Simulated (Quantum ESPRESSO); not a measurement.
# The valence band of TiS2 as photoemission sees it, part 14 of 22

Wanted: projected DOS of TiS2, weighted into photoemission and X-ray emission spectra, at several levels of theory.

Quantum ESPRESSO 7.5; DFT, PBE, plane waves, ultrasoft GBRV pseudopotentials, scalar-relativistic (the session's first sound run).

So far. Step 13 (With PBEsol: bands): Of the bands kept, 3 cross the Fermi level on this path. Step 14 (Another Hubbard U: self-consistent run): The run ends at a pressure of 7.71 GPa, with forces up to 0.18 eV/Å.

The database entry behind the starting cell is an old determination (1949), so it need not match the best structure at ambient conditions.

### 15. Another Hubbard U: levels for the DOS

Level of this step: DFT, PBE+U, plane waves, ultrasoft GBRV pseudopotentials, scalar-relativistic (Quantum ESPRESSO).

The levels for the density of states are solved on the fixed potential, without another SCF cycle.

The input, nscf.in:

```
&control
  calculation = 'nscf'
  prefix = 'pes'
  outdir = './tmp'
  pseudo_dir = './pp'
  verbosity = 'high'
/
&system
  ibrav = 0
  nat = 3
  ntyp = 2
  ecutwfc = 40.0
  ecutrho = 200.0
  occupations = 'smearing'
  nbnd = 22
  smearing = 'fd'
  degauss = 0.00147
/
&electrons
  conv_thr = 1.8e-08
  mixing_beta = 0.5
  electron_maxstep = 120
  diago_full_acc = .true.
/
ATOMIC_SPECIES
Ti 47.8670 ti_pbe_v1.4.uspp.F.UPF
S 32.0600 s_pbe_v1.4.uspp.F.UPF
CELL_PARAMETERS angstrom
 3.412000000 0.000000000 0.000000000
 -1.706000000 2.954878678 0.000000000
 0.000000000 0.000000000 5.695000000
ATOMIC_POSITIONS crystal
Ti 0.000000000 0.000000000 0.000000000
S 0.666666667 0.333333333 0.750000000
S 0.333333333 0.666666667 0.250000000
K_POINTS automatic
12 12 8 0 0 0
HUBBARD (ortho-atomic)
U Ti-3d 7.2
```

Launch:

```console
$ OMP_NUM_THREADS=1 mpirun -n 4 pw.x -nk 4 -in nscf.in > nscf.out
```

What it wrote:

```text
[banner, memory and clock lines left out]
Program PWSCF v.7.5 starts

          URL

     Atomic positions and unit cell read from directory:
     ./tmp/pes.save/

     Message from routine setup:
     using ibrav=0 with symmetry is DISCOURAGED, use correct ibrav instead

     G-vector sticks info

     bravais-lattice index     =            0
     lattice parameter (alat)  =       6.4477  a.u.
     unit-cell volume          =     387.4708 (a.u.)^3
     number of atoms/cell      =            3
     number of atomic types    =            2
     number of electrons       =        24.00
     number of Kohn-Sham states=           22
     kinetic-energy cutoff     =      40.0000  Ry
     charge density cutoff     =     200.0000  Ry
     Exchange-correlation=  SLA  PW   PBX  PBC
                           (   1   4   3   4   0   0   0)
     Hubbard projectors: ortho-atomic
     Hubbard parameters of DFT+U (Dudarev formulation) in eV:
     U(Ti-3d) =  7.2000

     Internal variables: lda_plus_u =T, lda_plus_u_kind = 0

     Internal variables: orbital_resolved =F, hub_pot_fix =F, apply_U = F

     celldm(1)=   6.447746  celldm(2)=   0.000000  celldm(3)=   0.000000
     celldm(4)=   0.000000  celldm(5)=   0.000000  celldm(6)=   0.000000

     crystal axes: (cart. coord. in units of alat)
               a(1) = (   1.000000   0.000000   0.000000 )
               a(2) = (  -0.500000   0.866025   0.000000 )
               a(3) = (   0.000000   0.000000   1.669109 )

     reciprocal axes: (cart. coord. in units 2 pi/alat)
               b(1) = (  1.000000  0.577350 -0.000000 )
               b(2) = (  0.000000  1.154701  0.000000 )
               b(3) = (  0.000000 -0.000000  0.599122 )

     PseudoPot. # 1 for Ti read from file:
     ./pp/ti_pbe_v1.4.uspp.F.UPF
     Pseudo is Ultrasoft + core correction, Zval = 12.0
     Generated by new atomic code, or converted to UPF format
     Using radial grid of  851 points,  6 beta functions with:
                l(1) =   0
                l(2) =   0
                l(3) =   1
                l(4) =   1
                l(5) =   2
                l(6) =   2
     Q(r) pseudized with  6 coefficients,  rinner =    1.000   1.000   1.000
                                                       1.000   1.000

     PseudoPot. # 2 for S  read from file:
     ./pp/s_pbe_v1.4.uspp.F.UPF
     Pseudo is Ultrasoft + core correction, Zval =  6.0
     Generated by new atomic code, or converted to UPF format
     Using radial grid of  907 points,  6 beta functions with:
                l(1) =   0
                l(2) =   0
                l(3) =   1
                l(4) =   1
                l(5) =   2
                l(6) =   2
     Q(r) pseudized with  8 coefficients,  rinner =    1.300   1.300   1.300
                                                       1.300   1.300

     atomic species   valence    mass     pseudopotential
     Ti               12.00    47.86700     Ti( 1.00)
     S                 6.00    32.06000     S ( 1.00)

     12 Sym. Ops., with inversion, found

                                    s                        frac. trans.

      isym =  1     identity

 cryst.   s( 1) = (     1          0          0      )
                  (     0          1          0      )
                  (     0          0          1      )

 cart.    s( 1) = (  1.0000000  0.0000000  0.0000000 )
                  (  0.0000000  1.0000000  0.0000000 )
                  (  0.0000000  0.0000000  1.0000000 )

      isym =  2     180 deg rotation - cart. axis [1,0,0]

 cryst.   s( 2) = (     1          0          0      )
                  (    -1         -1          0      )
                  (     0          0         -1      )

 cart.    s( 2) = (  1.0000000  0.0000000  0.0000000 )
                  (  0.0000000 -1.0000000  0.0000000 )
                  (  0.0000000  0.0000000 -1.0000000 )

      isym =  3     120 deg rotation - cryst. axis [0,0,1]

 cryst.   s( 3) = (     0          1          0      )
                  (    -1         -1          0      )
                  (     0          0          1      )

 cart.    s( 3) = ( -0.5000000 -0.8660254  0.0000000 )
                  (  0.8660254 -0.5000000  0.0000000 )
                  (  0.0000000  0.0000000  1.0000000 )

      isym =  4     120 deg rotation - cryst. axis [0,0,-1]

 cryst.   s( 4) = (    -1         -1          0      )
                  (     1          0          0      )
                  (     0          0          1      )

 cart.    s( 4) = ( -0.5000000  0.8660254  0.0000000 )
                  ( -0.8660254 -0.5000000  0.0000000 )
                  (  0.0000000  0.0000000  1.0000000 )

      isym =  5     180 deg rotation - cryst. axis [0,1,0]

 cryst.   s( 5) = (    -1         -1          0      )
[...]
cart.    s( 5) = ( -0.5000000 -0.8660254  0.0000000 )
[...]
isym =  6     180 deg rotation - cryst. axis [1,1,0]

 cryst.   s( 6) = (     0          1          0      )
[...]
cart.    s( 6) = ( -0.5000000  0.8660254  0.0000000 )
[...]
isym =  7     inversion

 cryst.   s( 7) = (    -1          0          0      )
[...]
cart.    s( 7) = ( -1.0000000  0.0000000  0.0000000 )
[...]
isym =  8     inv. 180 deg rotation - cart. axis [1,0,0]

 cryst.   s( 8) = (    -1          0          0      )
[...]
cart.    s( 8) = ( -1.0000000  0.0000000  0.0000000 )
[...]
isym =  9     inv. 120 deg rotation - cryst. axis [0,0,1]

 cryst.   s( 9) = (     0         -1          0      )
[...]
cart.    s( 9) = (  0.5000000  0.8660254  0.0000000 )
[...]
isym = 10     inv. 120 deg rotation - cryst. axis [0,0,-1]

 cryst.   s(10) = (     1          1          0      )
[...]
cart.    s(10) = (  0.5000000 -0.8660254  0.0000000 )
[...]
isym = 11     inv. 180 deg rotation - cryst. axis [0,1,0]

 cryst.   s(11) = (     1          1          0      )
                  (     0         -1          0      )
                  (     0          0          1      )

 cart.    s(11) = (  0.5000000  0.8660254  0.0000000 )
                  (  0.8660254 -0.5000000  0.0000000 )
                  (  0.0000000  0.0000000  1.0000000 )

      isym = 12     inv. 180 deg rotation - cryst. axis [1,1,0]

 cryst.   s(12) = (     0         -1          0      )
                  (    -1          0          0      )
                  (     0          0          1      )

 cart.    s(12) = (  0.5000000 -0.8660254  0.0000000 )
[...]
11.3636  14.4829  15.8354  17.0383  17.7759  18.5452

     occupation numbers
[...]
0.0000   0.0000   0.0000   0.0000   0.0000   0.0000

          k = 0.0000 0.0962 0.2247 (  1664 PWs)   bands (ev):

[...]
occupation numbers
[...]
k = 0.0000 0.0962-0.2996 (  1660 PWs)   bands (ev):

[...]
occupation numbers
[...]
k = 0.0000 0.1925 0.0000 (  1669 PWs)   bands (ev):

[...]
occupation numbers
[...]
k = 0.0000 0.1925 0.0749 (  1668 PWs)   bands (ev):

[...]
occupation numbers
[...]
k = 0.0000 0.1925 0.1498 (  1662 PWs)   bands (ev):

[...]
occupation numbers
[...]
k = 0.0000 0.1925 0.2247 (  1666 PWs)   bands (ev):

[...]
occupation numbers
[...]
k = 0.0000 0.1925-0.2996 (  1664 PWs)   bands (ev):

[...]
occupation numbers
[...]
k = 0.0000 0.2887 0.0000 (  1661 PWs)   bands (ev):

[...]
occupation numbers
[...]
k = 0.0000 0.2887 0.0749 (  1664 PWs)   bands (ev):

[...]
k = 0.0000 0.2887 0.1498 (  1672 PWs)   bands (ev):

[...]
k = 0.0000 0.2887 0.2247 (  1662 PWs)   bands (ev):

[...]
k = 0.0000 0.2887-0.2996 (  1656 PWs)   bands (ev):

[...]
k = 0.0000 0.3849-0.2996 (  1664 PWs)   bands (ev):

[...]
k = 0.0000 0.4811-0.2996 (  1660 PWs)   bands (ev):

[...]
k = 0.0000-0.5774 0.0000 (  1638 PWs)   bands (ev):

[...]
k = 0.0000-0.5774 0.0749 (  1632 PWs)   bands (ev):

[...]
k = 0.0000-0.5774 0.1498 (  1640 PWs)   bands (ev):

[...]
k = 0.0000-0.5774 0.2247 (  1660 PWs)   bands (ev):

[...]
k = 0.0000-0.5774-0.2996 (  1652 PWs)   bands (ev):

[...]
k = 0.0833 0.1443-0.2996 (  1664 PWs)   bands (ev):

[...]
k = 0.0833 0.2406-0.2996 (  1666 PWs)   bands (ev):

[...]
k = 0.0833 0.3368-0.2996 (  1664 PWs)   bands (ev):

[...]
k = 0.0833 0.4330-0.2996 (  1660 PWs)   bands (ev):

[...]
k = 0.0833 0.5292-0.2996 (  1652 PWs)   bands (ev):

[...]
k = 0.1667 0.2887-0.2996 (  1654 PWs)   bands (ev):

[...]
k = 0.1667 0.3849-0.2996 (  1658 PWs)   bands (ev):

[...]
k = 0.1667 0.4811-0.2996 (  1652 PWs)   bands (ev):

[...]
k = 0.1667 0.5774-0.2996 (  1642 PWs)   bands (ev):

[...]
k = 0.2500 0.4330-0.2996 (  1642 PWs)   bands (ev):

[...]
k = 0.2500 0.5292 0.0000 (  1651 PWs)   bands (ev):

[...]
k = 0.2500 0.5292 0.0749 (  1648 PWs)   bands (ev):

[...]
k = 0.2500 0.5292 0.1498 (  1649 PWs)   bands (ev):

[...]
k = 0.2500 0.5292 0.2247 (  1654 PWs)   bands (ev):

[...]
k = 0.3333 0.5774 0.0000 (  1668 PWs)   bands (ev):

[...]
k = 0.3333 0.5774 0.0749 (  1659 PWs)   bands (ev):

[...]
k = 0.3333 0.5774 0.1498 (  1653 PWs)   bands (ev):

[...]
k = 0.3333 0.5774 0.2247 (  1650 PWs)   bands (ev):

[...]
k = 0.0000 0.2887-0.1498 (  1672 PWs)   bands (ev):

[...]
k = 0.0000 0.2887-0.2247 (  1662 PWs)   bands (ev):

[...]
k = 0.0000 0.3849-0.0749 (  1659 PWs)   bands (ev):

[...]
k = 0.0000 0.3849-0.1498 (  1655 PWs)   bands (ev):

[...]
k = 0.0000 0.3849-0.2247 (  1655 PWs)   bands (ev):

[...]
k = 0.0000 0.4811-0.0749 (  1645 PWs)   bands (ev):

[...]
k = 0.0000 0.4811-0.1498 (  1653 PWs)   bands (ev):

[...]
k = 0.0000 0.4811-0.2247 (  1652 PWs)   bands (ev):

[...]
k =-0.0833 0.2406-0.0749 (  1669 PWs)   bands (ev):

[...]
k =-0.0833 0.2406-0.1498 (  1668 PWs)   bands (ev):

[...]
k =-0.0833 0.2406-0.2247 (  1663 PWs)   bands (ev):

[...]
k =-0.0833 0.3368-0.0749 (  1656 PWs)   bands (ev):

[...]
k =-0.0833 0.3368-0.1498 (  1662 PWs)   bands (ev):

[...]
k =-0.0833 0.3368-0.2247 (  1663 PWs)   bands (ev):

[...]
k =-0.0833 0.4330-0.0749 (  1645 PWs)   bands (ev):

[...]
k =-0.0833 0.4330-0.1498 (  1649 PWs)   bands (ev):

[...]
k =-0.0833 0.4330-0.2247 (  1651 PWs)   bands (ev):

[...]
k =-0.0833 0.5292-0.0749 (  1641 PWs)   bands (ev):

[...]
k =-0.0833 0.5292-0.1498 (  1650 PWs)   bands (ev):

[...]
k =-0.0833 0.5292-0.2247 (  1649 PWs)   bands (ev):

[...]
k =-0.1667 0.3849-0.0749 (  1657 PWs)   bands (ev):

[...]
k =-0.1667 0.3849-0.1498 (  1651 PWs)   bands (ev):

[...]
occupation numbers
[...]
k =-0.1667 0.3849-0.2247 (  1649 PWs)   bands (ev):

[...]
occupation numbers
[...]
k =-0.1667 0.4811-0.0749 (  1649 PWs)   bands (ev):

[...]
occupation numbers
[...]
k =-0.1667 0.4811-0.1498 (  1643 PWs)   bands (ev):

[...]
occupation numbers
[...]
k =-0.1667 0.4811-0.2247 (  1646 PWs)   bands (ev):

[...]
11.7522  14.5590  15.9649  16.6393  17.1780  17.5488

     occupation numbers
[...]
0.0000   0.0000   0.0000   0.0000   0.0000   0.0000

          k =-0.2500 0.5292-0.0749 (  1648 PWs)   bands (ev):

[...]
11.4394  14.7526  16.5226  17.1553  17.7413  18.3395

     occupation numbers
[...]
0.0000   0.0000   0.0000   0.0000   0.0000   0.0000

          k =-0.2500 0.5292-0.1498 (  1649 PWs)   bands (ev):

   -51.2978 -27.5211 -27.4881 -27.4329  -3.8813  -3.8307   3.4526   3.8371
     4.4970   5.1742   5.6575   5.7823  10.2632  10.6864  10.9880  11.1364
    11.4952  15.0407  16.1255  16.7504  17.4541  18.2648

     occupation numbers
     1.0000   1.0000   1.0000   1.0000   1.0000   1.0000   1.0000   1.0000
     1.0000   1.0000   1.0000   1.0000   0.0000   0.0000   0.0000   0.0000
     0.0000   0.0000   0.0000   0.0000   0.0000   0.0000

          k =-0.2500 0.5292-0.2247 (  1654 PWs)   bands (ev):

   -51.2978 -27.5211 -27.4881 -27.4329  -3.8699  -3.8374   3.4398   3.7146
     4.5717   5.0598   5.7155   5.8963  10.3891  10.7151  10.9938  11.1825
    11.5449  15.0804  15.9520  16.5444  17.3567  18.1647

     occupation numbers
     1.0000   1.0000   1.0000   1.0000   1.0000   1.0000   1.0000   1.0000
     1.0000   1.0000   1.0000   1.0000   0.0000   0.0000   0.0000   0.0000
     0.0000   0.0000   0.0000   0.0000   0.0000   0.0000

     the Fermi energy is     8.8416 ev
     (compare with:     8.8422 eV, computed in scf)

     XML data file, pseudopotentials, collected wavefunctions

                                        0.00s GPU  (    1829 calls)

     Hubbard U routines
```

Wall time 12 s (4 MPI ranks of Intel Xeon Platinum 8488C (Sapphire Rapids), shared host); 49 s of CPU time.

(Continued in part 15 of 22.)

[Logs are printed without paths, hosts, clocks, repeated set-up lines and the standing remarks that a program may print on its own settings, such as how far it seeks lower states.]

[Hosts, paths, dates, database ids (printed as entryN), source tags and the programs' standing remarks are cut or masked in the printed files.]

[Maps of the electrostatic potential energy from the unnamed code leave out the sawtooth potential of an applied field or a dipole correction, so their vacuum need not be flat; work functions include it.]

[Peak lists hold at most the 14 tallest peaks of each spectrum; further lines can be left out.]
